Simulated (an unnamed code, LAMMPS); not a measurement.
# Which site? S in place of O in glassy 83P2O5-17Al2O3 (mol %) (80 atoms)

Aim: make S in place of O at several sites of glassy 83P2O5-17Al2O3 (mol %) (80 atoms), relax each, and compare their energies.

Main program and level: unnamed code; Kohn-Sham DFT, PBE, PAW (set soft_2), plane waves.

### 1. Set-up

The cell holds 80 atoms: 20 P, 4 Al and 56 O. Cell: a = 10.138 Å, b = 10.138 Å, c = 10.138 Å, α = 90.0°, β = 90.0°, γ = 90.0°. 80 atoms (20 P, 4 Al, 56 O) placed at random at 2.43 g/cm³, melted at 4000 K for 10 ps at fixed volume with the Morse and Coulomb pair potential with partial charges (Pedone, Malavasi, Menziani, Cormack and Segre, J. Phys. Chem. B 110, 11780 (2006)). Quenched from 4000 K to 300 K at 6 K/ps and fixed volume, held 10 ps at zero pressure.

Limits known from the start: The quench rate of 6 K/ps is many orders above laboratory rates, so the cell is likely richer in defects and strain than a real sample. The starting topology of bonds comes from the classical model, and needn't be the one that DFT or experiment would give. The Brillouin zone is sampled at Γ only, in a cell whose shortest periodic width is 10 Å.

### 2. Single point at the start

A single point comes first, to see the forces before anything moves.

Contents of input.yaml:

```yaml
crystal:
  lattice:
    - [10.13788, 0.0, 0.0]
    - [0.0, 10.13788, 0.0]
    - [0.0, 0.0, 10.13788]
  atoms:
    - { symbol: P, position: [0.89564, 0.83352, 0.90719] }
    - { symbol: P, position: [0.94592, 0.36807, 0.40019] }
    - { symbol: P, position: [0.82072, 0.60889, 0.70825] }
    - { symbol: P, position: [0.21219, 0.44798, 0.05966] }
    - { symbol: P, position: [0.04901, 0.69669, 0.14733] }
    - { symbol: P, position: [0.55341, 0.24873, 0.00188] }
    - { symbol: P, position: [0.86927, 0.9634, 0.3748] }
    - { symbol: P, position: [0.31876, 0.64356, 0.6194] }
    - { symbol: P, position: [0.39003, 0.88753, 0.79302] }
    - { symbol: P, position: [0.53273, 0.29483, 0.41695] }
    - { symbol: P, position: [0.2501, 0.38028, 0.75526] }
    - { symbol: P, position: [0.76397, 0.18807, 0.21273] }
    - { symbol: P, position: [0.82021, 0.03899, 0.67019] }
    - { symbol: P, position: [0.95335, 0.32265, 0.70309] }
    - { symbol: P, position: [0.92805, 0.32964, 0.02085] }
    - { symbol: P, position: [0.4749, 0.89597, 0.29867] }
    - { symbol: P, position: [0.15115, 0.01397, 0.94574] }
    - { symbol: P, position: [0.24697, 0.31828, 0.34093] }
    - { symbol: P, position: [0.52411, 0.59749, 0.39747] }
    - { symbol: P, position: [0.51287, 0.53298, 0.09383] }
    - { symbol: Al, position: [0.60688, 0.82743, 0.02025] }
    - { symbol: Al, position: [0.17581, 0.00244, 0.26998] }
    - { symbol: Al, position: [0.51828, 0.16244, 0.70152] }
    - { symbol: Al, position: [0.8357, 0.66448, 0.40032] }
    - { symbol: O, position: [0.12602, 0.13043, 0.85544] }
    - { symbol: O, position: [0.19421, 0.69214, 0.56519] }
    - { symbol: O, position: [0.2811, 0.40436, 0.46646] }
    - { symbol: O, position: [0.10552, 0.35817, 0.7147] }
    - { symbol: O, position: [0.583, 0.65255, 0.04301] }
    - { symbol: O, position: [0.86436, 0.67428, 0.5781] }
    - { symbol: O, position: [0.59448, 0.24126, 0.86001] }
    - { symbol: O, position: [0.76691, 0.86248, 0.98238] }
    - { symbol: O, position: [0.26423, 0.92523, 0.88345] }
    - { symbol: O, position: [0.19218, 0.17127, 0.34186] }
    - { symbol: O, position: [0.23936, 0.40827, 0.91171] }
    - { symbol: O, position: [0.40541, 0.27441, 0.33815] }
    - { symbol: O, position: [0.84195, 0.00454, 0.52004] }
    - { symbol: O, position: [0.5533, 0.97784, 0.38916] }
    - { symbol: O, position: [0.64079, 0.24531, 0.31252] }
    - { symbol: O, position: [0.83698, 0.82633, 0.35598] }
    - { symbol: O, position: [0.50299, 0.85895, 0.88598] }
    - { symbol: O, position: [0.13239, 0.57928, 0.0835] }
    - { symbol: O, position: [0.67225, 0.0509, 0.6924] }
    - { symbol: O, position: [0.88909, 0.17001, 0.69511] }
    - { symbol: O, position: [0.55185, 0.22695, 0.54776] }
    - { symbol: O, position: [0.66063, 0.65265, 0.40479] }
    - { symbol: O, position: [0.29474, 0.52241, 0.70984] }
    - { symbol: O, position: [0.43171, 0.6231, 0.5216] }
    - { symbol: O, position: [0.41571, 0.19538, 0.01647] }
    - { symbol: O, position: [0.95194, 0.32532, 0.54744] }
    - { symbol: O, position: [0.13065, 0.81141, 0.18651] }
    - { symbol: O, position: [0.50437, 0.54171, 0.24672] }
    - { symbol: O, position: [0.33247, 0.94759, 0.29135] }
    - { symbol: O, position: [0.16416, 0.05697, 0.08715] }
    - { symbol: O, position: [0.36789, 0.53247, 0.05371] }
    - { symbol: O, position: [0.79358, 0.04508, 0.2678] }
    - { symbol: O, position: [0.67668, 0.60815, 0.72472] }
    - { symbol: O, position: [0.96042, 0.7408, 0.02939] }
    - { symbol: O, position: [0.53693, 0.8923, 0.15881] }
    - { symbol: O, position: [0.65049, 0.17847, 0.09609] }
    - { symbol: O, position: [0.85896, 0.4843, 0.39845] }
    - { symbol: O, position: [0.54891, 0.44034, 0.43787] }
    - { symbol: O, position: [0.87551, 0.70024, 0.81872] }
    - { symbol: O, position: [0.4115, 0.01034, 0.71543] }
    - { symbol: O, position: [0.35474, 0.28185, 0.72334] }
    - { symbol: O, position: [0.83542, 0.43815, 0.06355] }
    - { symbol: O, position: [0.97246, 0.64222, 0.25928] }
    - { symbol: O, position: [0.46576, 0.74918, 0.34012] }
    - { symbol: O, position: [0.87448, 0.21068, 0.09213] }
    - { symbol: O, position: [0.00987, 0.99006, 0.34509] }
    - { symbol: O, position: [0.92108, 0.31636, 0.86942] }
    - { symbol: O, position: [0.87453, 0.4658, 0.70797] }
    - { symbol: O, position: [0.87104, 0.2684, 0.31118] }
    - { symbol: O, position: [0.56081, 0.39489, 0.05025] }
    - { symbol: O, position: [0.02259, 0.92676, 0.92985] }
    - { symbol: O, position: [0.36467, 0.7622, 0.71048] }
    - { symbol: O, position: [0.0694, 0.36599, 0.06227] }
    - { symbol: O, position: [0.08419, 0.37499, 0.35068] }
    - { symbol: O, position: [0.86789, 0.93135, 0.76828] }
    - { symbol: O, position: [0.25311, 0.39072, 0.19648] }
kpoints:
  mp_grid: { grid: [1, 1, 1] }
hamiltonian:
  xc: pbe
scf:
  occupations: { method: gaussian, width: 0.025 }
output:
  forces: true
```

Command:

```console
> dft run input.yaml --threads 4 --pin off --max-ram 8192MiB --backend cpu --events-out ev --progress --plain --runs-dir out
```

Numbers of over 12 decimals in the logs are rounded to 6 here.

The program printed:

```text
Engine: dft, aarch64-unknown-linux-gnu
Pseudopotentials: kind: paw
Pseudopotential: P, paw, valence charge 5, recommended cutoff 420 eV (normal), P.paw
Pseudopotential: Al, paw, valence charge 3, recommended cutoff 420 eV (normal), Al.paw
Pseudopotential: O, paw, valence charge 6, recommended cutoff 420 eV (normal), O.paw
[... 5 lines on functional and potentials left out ...]
Crystal: 80 atoms, lattice volume = 1041.937 Å³
Basis set: ecut = 420 eV, 20341 PW (Γ), exchange–correlation on 144×144×144 points (8 copies of the dense FFT grid, shifted against one another)
Bands: 304, of which v1, the nominal top of the filled ones, is band 224 counted from 1 (223 counted from 0)
Symmetry: 1 space group operations
Space group: P1 (ITA 1), of the structure as read, at distance tolerance 1.0e-4 Å
k-points: 1
[... 7 lines on functional and potentials left out ...]
Initial density: superposition of atomic densities (neutral atoms: chi_scale 0, normalization atom), corrected by the library's trained network
Initial wavefunctions: pseudopotential atomic-orbital guess
Functional: x = pbe(κ = 0.804, μ = 0.219515), c = pbe(β = 0.066725)
SCF iter   1: F=—  HF=-49055.721213 eV  |F-HF|=—  |Δ(HF+E_count)|=         —  Δρ=5.88e-3  dr2=4.75e-1  ethr=1.77e-3  ⟨swp⟩=7.0  Hψ=1626  notcnv=0  defer=66
preconditioner: auto → Resta (q_TF=auto, 2.370 Å⁻¹)  ε∞=3.1  [insulator: Δε(μ)=2.074 eV  Ē_g=16.649 eV  σ=0.025 eV  W_gap=1.00  n_scr=250 (ndim 8)  ℏωp=24.3 eV  f_vac=0.196  D(μ)=0.00/eV (n_scr^D=0)  ε∞_Penn≈3.1]
SCF iter   2: F=—  HF=-49055.624983 eV  |F-HF|=—  |Δ(HF+E_count)|=   9.62e-2  Δρ=3.15e-3  dr2=9.06e-2  ethr=1.06e-4  ⟨swp⟩=3.0  Hψ=528  notcnv=0  defer=75
SCF iter   3: F=—  HF=-49055.609982 eV  |F-HF|=—  |Δ(HF+E_count)|=   1.50e-2  Δρ=1.30e-3  dr2=2.88e-2  ethr=2.02e-5  ⟨swp⟩=3.0  Hψ=427  notcnv=0  defer=31
automatic band count: iteration 3 solves 260 bands in place of 304: the levels show a gap, and the empty bands left out lie too high to hold charge; the band table lists the bands solved (type scf.n_extra_bands for more)
SCF iter   4: F=—  HF=-49055.603166 eV  |F-HF|=—  |Δ(HF+E_count)|=   6.82e-3  Δρ=5.34e-4  dr2=3.04e-3  ethr=6.42e-6  ⟨swp⟩=3.0  Hψ=431  notcnv=0  defer=31
SCF iter   5: F=—  HF=-49055.602750 eV  |F-HF|=—  |Δ(HF+E_count)|=   4.16e-4  Δρ=2.32e-4  dr2=5.33e-4  ethr=6.79e-7  ⟨swp⟩=3.0  Hψ=502  notcnv=0  defer=31
SCF iter   6: F=—  HF=-49055.602755 eV  |F-HF|=—  |Δ(HF+E_count)|=   5.47e-6  Δρ=7.45e-5  dr2=5.01e-5  ethr=1.19e-7  ⟨swp⟩=2.0  Hψ=442  notcnv=0  defer=31
SCF iter   7: F=—  HF=-49055.604479 eV  |F-HF|=—  |Δ(HF+E_count)|=   1.72e-3  Δρ=4.22e-5  dr2=1.52e-5  ethr=1.12e-8  ⟨swp⟩=3.0  Hψ=497  notcnv=0  defer=31
SCF iter   8: F=—  HF=-49055.604479 eV  |F-HF|=—  |Δ(HF+E_count)|=   4.43e-7  Δρ=1.15e-5  dr2=1.20e-6  ethr=3.38e-9  ⟨swp⟩=3.0  Hψ=426  notcnv=0  defer=31
SCF iter   9: F=—  HF=-49055.604479 eV  |F-HF|=—  |Δ(HF+E_count)|=   6.51e-7  Δρ=5.36e-6  dr2=2.56e-7  ethr=2.67e-10  ⟨swp⟩=3.0  Hψ=427  notcnv=0  defer=31
SCF iter  10: F=-49055.604479 eV  HF=-49055.604479 eV  |F-HF|=3.38e-9  |Δ(HF+E_count)|=   2.85e-8  Δρ=2.10e-6  dr2=4.00e-8  ethr=2.23e-11  ⟨swp⟩=6.0  Hψ=1041  notcnv=0
SCF 1 converged in 10 iterations: F = -49055.604479 eV  dr2 = 4.00e-8
  greatest PAW one-centre occupation: 0.877 electrons in one spin orbital (limit 2), on the O atom at site 25 (counted from 0), in its partial waves of l = 0
SCF converged after 10 iterations
Free energy (F): -49055.604479 eV
Harris-Foulkes:  -49055.604479 eV  (|F-HF|=3.38e-9)
Internal energy: -49055.604479 eV  (E = F + TS)
E sigma→0 (E₀):  -49055.604479 eV
Fermi energy:    5.097927 eV
--- Per-component energies (eV) ---
  E_band       = -2374.209460
  E_kinetic    = 11647.931610
  E_local      = -33302.697082  (includes V_loc(G=0)·N_el)
  E_nonlocal   = 3329.460987
  E_hartree    = 12411.657513
  E_xc         = -5555.057767
  E_vxc        = -6650.566718  (∫ρ·V_xc dr)
  E_paw        = -22153.269792  (= ΣΔE_a)
  E_vpaw       = -2221.792165  (= ΣTr[D̂ρ^β])
  E_aug_tail   = 0.143204  (compensation charges beyond the density's cutoff)
  E_ewald      = -15433.773152
  E_smearing   = -0.000000  (= −TS)
  E_closure    = 0.000000  (closes the sum)
  Σ components = -49055.604479   (vs F -49055.604479, Δ=0.00e0)
--- Forces (eV/Å), atoms counted from 1 ---
  atom   1  P      1.49862129    -1.43299519     0.89206868
  atom   2  P     -0.00165678     0.74400498    -1.37871099
  atom   3  P     -3.04490645     2.24364630    -2.88589568
  atom   4  P     -0.64633427     0.77911740     1.66313990
  atom   5  P     -0.40938470     1.60166510    -0.07290476
  atom   6  P     -5.00574989    -1.84366951    -0.62710597
  atom   7  P      2.34316561     1.24712205    -0.35428696
  atom   8  P     -3.49496715     1.85380944    -2.42868141
  atom   9  P     -0.01070026     1.62014620     2.36435733
  atom  10  P     -0.50959627    -1.70603358    -2.29017448
  atom  11  P      2.38004327    -0.72840054     1.51178358
  atom  12  P     -0.52300017     2.77297805     1.54488524
  atom  13  P     -3.32644186    -1.77227049     1.95219030
  atom  14  P     -2.08169375     1.27994396     2.39381686
[...]
atom  79  O     -0.04162762     0.67749515    -1.94649899
  atom  80  O      1.25453616    -0.50338910    -0.30213832
  max |Σ_I F_I| component: 1.21e-4 eV/Å
```

Run time: 8.9 s. Hardware: 4 threads of Arm Neoverse V2, shared host; peak memory 1.2 GiB; 34 s of CPU time.

The r.m.s. force at the start is 1.4 eV/Å.

### 3. Relaxation

The atoms are relaxed in the fixed cell, aiming at the force tolerance of the input.

Contents of input.yaml:

```yaml
crystal:
  lattice:
    - [10.13788, 0.0, 0.0]
    - [0.0, 10.13788, 0.0]
    - [0.0, 0.0, 10.13788]
  atoms:
    [... the 80 atom lines of step 2 ...]
kpoints:
  mp_grid: { grid: [1, 1, 1] }
hamiltonian:
  xc: pbe
scf:
  occupations: { method: gaussian, width: 0.025 }
output:
  forces: true
relax:
  f_tol: 0.05
  max_steps: 120
```

The program printed:

```text
[...]
Crystal: 80 atoms, lattice volume = 1041.937 Å³
Basis set: ecut = 420 eV, 20341 PW (Γ), exchange–correlation on 144×144×144 points (8 copies of the dense FFT grid, shifted against one another)
Bands: 304, of which v1, the nominal top of the filled ones, is band 224 counted from 1 (223 counted from 0)
Symmetry: 1 space group operations
[...]
k-points: 1
[...]
SCF iter   1: F=—  HF=-49055.721213 eV  |F-HF|=—  |Δ(HF+E_count)|=         —  Δρ=5.88e-3  dr2=4.75e-1  ethr=1.77e-3  ⟨swp⟩=7.0  Hψ=1626  notcnv=0  defer=66
[...]
SCF iter   6: F=-49055.604464 eV  HF=-49055.604462 eV  |F-HF|=1.29e-6  |Δ(HF+E_count)|=   1.24e-5  Δρ=7.31e-5  dr2=5.04e-5  ethr=1.40e-8  ⟨swp⟩=4.0  Hψ=1343  notcnv=0
SCF 1 converged in 6 iterations: F = -49055.604464 eV  dr2 = 5.04e-5
[...]
relax step   1: F+E_penalty+E_count = -49055.60446373 eV  Δ(F+E_penalty+E_count) = +0.000e0 eV  max|allowed force component| = 6.282e0 eV/Å  Δτ_max = 0.0000 Å  (6 SCF iters, dr2 threshold 6.25e-5 eV, accepted)
[...]
relax step   2: F+E_penalty+E_count = -49058.64853243 eV  Δ(F+E_penalty+E_count) = -3.044e0 eV  max|allowed force component| = 4.744e0 eV/Å  Δτ_max = 0.0965 Å  (6 SCF iters, dr2 threshold 1.00e-4 eV, accepted)
[...]
relax step   3: F+E_penalty+E_count = -49062.65736113 eV  Δ(F+E_penalty+E_count) = -4.009e0 eV  max|allowed force component| = 1.139e0 eV/Å  Δτ_max = 0.1950 Å  (7 SCF iters, dr2 threshold 1.00e-4 eV, accepted)
relax step   4: F+E_penalty+E_count = -49064.04225332 eV  Δ(F+E_penalty+E_count) = -1.385e0 eV  max|allowed force component| = 7.167e-1 eV/Å  Δτ_max = 0.2000 Å  (7 SCF iters, dr2 threshold 8.11e-5 eV, accepted)
relax step   5: F+E_penalty+E_count = -49064.77603154 eV  Δ(F+E_penalty+E_count) = -7.338e-1 eV  max|allowed force component| = 8.374e-1 eV/Å  Δτ_max = 0.2000 Å  (7 SCF iters, dr2 threshold 3.21e-5 eV, accepted)
relax step   6: F+E_penalty+E_count = -49065.17833110 eV  Δ(F+E_penalty+E_count) = -4.023e-1 eV  max|allowed force component| = 5.245e-1 eV/Å  Δτ_max = 0.2000 Å  (7 SCF iters, dr2 threshold 1.00e-4 eV, accepted)
relax step   7: F+E_penalty+E_count = -49065.25065492 eV  Δ(F+E_penalty+E_count) = -7.232e-2 eV  max|allowed force component| = 5.796e-1 eV/Å  Δτ_max = 0.1445 Å  (6 SCF iters, dr2 threshold 1.00e-4 eV, accepted)
relax step   8: F+E_penalty+E_count = -49065.46054590 eV  Δ(F+E_penalty+E_count) = -2.099e-1 eV  max|allowed force component| = 2.429e-1 eV/Å  Δτ_max = 0.2000 Å  (6 SCF iters, dr2 threshold 1.00e-4 eV, accepted)
relax step   9: F+E_penalty+E_count = -49065.51069530 eV  Δ(F+E_penalty+E_count) = -5.015e-2 eV  max|allowed force component| = 5.475e-1 eV/Å  Δτ_max = 0.2000 Å  (8 SCF iters, dr2 threshold 1.04e-5 eV, accepted)
relax step  10: F+E_penalty+E_count = -49065.53788960 eV  Δ(F+E_penalty+E_count) = -2.719e-2 eV  max|allowed force component| = 1.980e-1 eV/Å  Δτ_max = 0.1007 Å  (6 SCF iters, dr2 threshold 5.26e-5 eV, accepted)
relax step  11: F+E_penalty+E_count = -49065.57218147 eV  Δ(F+E_penalty+E_count) = -3.429e-2 eV  max|allowed force component| = 1.753e-1 eV/Å  Δτ_max = 0.0741 Å  (7 SCF iters, dr2 threshold 5.13e-6 eV, accepted)
relax step  12: F+E_penalty+E_count = -49065.45958942 eV  Δ(F+E_penalty+E_count) = +1.126e-1 eV  max|allowed force component| = 1.387e0 eV/Å  Δτ_max = 0.2000 Å  (8 SCF iters, dr2 threshold 4.02e-6 eV, rejected (line search))
relax step  13: F+E_penalty+E_count = -49065.60775941 eV  Δ(F+E_penalty+E_count) = -3.558e-2 eV  max|allowed force component| = 9.955e-2 eV/Å  Δτ_max = 0.1000 Å  (10 SCF iters, accepted)
relax step  14: F+E_penalty+E_count = -49065.62231704 eV  Δ(F+E_penalty+E_count) = -1.456e-2 eV  max|allowed force component| = 1.265e-1 eV/Å  Δτ_max = 0.1000 Å  (7 SCF iters, dr2 threshold 3.20e-6 eV, accepted)
relax step  15: F+E_penalty+E_count = -49065.56221912 eV  Δ(F+E_penalty+E_count) = +6.010e-2 eV  max|allowed force component| = 5.223e-1 eV/Å  Δτ_max = 0.1118 Å  (8 SCF iters, dr2 threshold 5.16e-6 eV, rejected (line search))
relax step  16: F+E_penalty+E_count = -49065.63233904 eV  Δ(F+E_penalty+E_count) = -1.002e-2 eV  max|allowed force component| = 3.593e-2 eV/Å  Δτ_max = 0.0559 Å  (9 SCF iters, accepted)
relax step  17: F+E_penalty+E_count = -49065.62926179 eV  Δ(F+E_penalty+E_count) = +3.077e-3 eV  max|allowed force component| = 1.198e-1 eV/Å  Δτ_max = 0.0732 Å  (9 SCF iters, rejected (line search))
relax step  18: F+E_penalty+E_count = -49065.63342050 eV  Δ(F+E_penalty+E_count) = -1.081e-3 eV  max|allowed force component| = 6.147e-2 eV/Å  Δτ_max = 0.0240 Å  (9 SCF iters, accepted)
[...]
relax step  19: F+E_penalty+E_count = -49065.63397450 eV  Δ(F+E_penalty+E_count) = -5.540e-4 eV  max|allowed force component| = 3.679e-2 eV/Å  Δτ_max = 0.0214 Å  (8 SCF iters, accepted)
SCF converged after 8 iterations
Free energy (F): -49065.633975 eV
[...]
Internal energy: -49065.633975 eV  (E = F + TS)
E sigma→0 (E₀):  -49065.633975 eV
Fermi energy:    4.935764 eV
[...]
--- Forces (eV/Å), atoms counted from 1 ---
  atom   1  P      0.02629953     0.00511877    -0.00169139
  atom   2  P      0.00586769    -0.01613650     0.00958387
  atom   3  P      0.01377535    -0.00971055    -0.01220496
  atom   4  P     -0.00842499    -0.01649707     0.00378241
  atom   5  P      0.01000813     0.01293474    -0.00333538
  atom   6  P     -0.03678834    -0.00546738     0.00844874
  atom   7  P      0.01370789    -0.00705721    -0.00062223
  atom   8  P      0.00205890    -0.01032381     0.00154881
  atom   9  P      0.02123690     0.01172342     0.00192031
  atom  10  P      0.00840237    -0.03002053    -0.00864846
  atom  11  P      0.00789942    -0.00694873    -0.00416361
  atom  12  P      0.00533865     0.00745854     0.01175323
  atom  13  P     -0.00485009    -0.01504289     0.00890777
  atom  14  P     -0.00395421    -0.00857735    -0.00038595
[...]
atom  79  O     -0.00486709     0.00419536    -0.00389924
  atom  80  O      0.00024321     0.01238759     0.00264877
  max |Σ_I F_I| component: 5.45e-5 eV/Å
--- Relaxed structure (19 steps of the walk, 16 accepted, 0 SCFs on fresh bases) ---
  F+E_penalty+E_count = -49065.63397450 eV   max|allowed force component| = 3.679e-2 eV/Å
  atoms:
    - { symbol: P, position: [0.894239, 0.792733, 0.936204] }
    - { symbol: P, position: [0.945516, 0.395457, 0.404893] }
    - { symbol: P, position: [0.823749, 0.615582, 0.711447] }
    - { symbol: P, position: [0.203104, 0.448407, 0.081356] }
[...]
- { symbol: O, position: [0.280551, 0.383180, 0.199599] }
```

It took 2.3 min on 4 threads; peak memory 1.2 GiB; 8.6 min of CPU time.

The relaxation converged after 19 steps, 10.0 eV below its start, with a largest force component of 0.037 eV/Å.

(Continued in part 2 of 3.)

[Logs are printed without paths, hosts, clocks, repeated set-up lines and the standing remarks that a program may print on its own settings, such as how far it seeks lower states.]

[Hosts, paths, dates, database ids (printed as entryN), source tags and the programs' standing remarks are cut or masked in the printed files.]
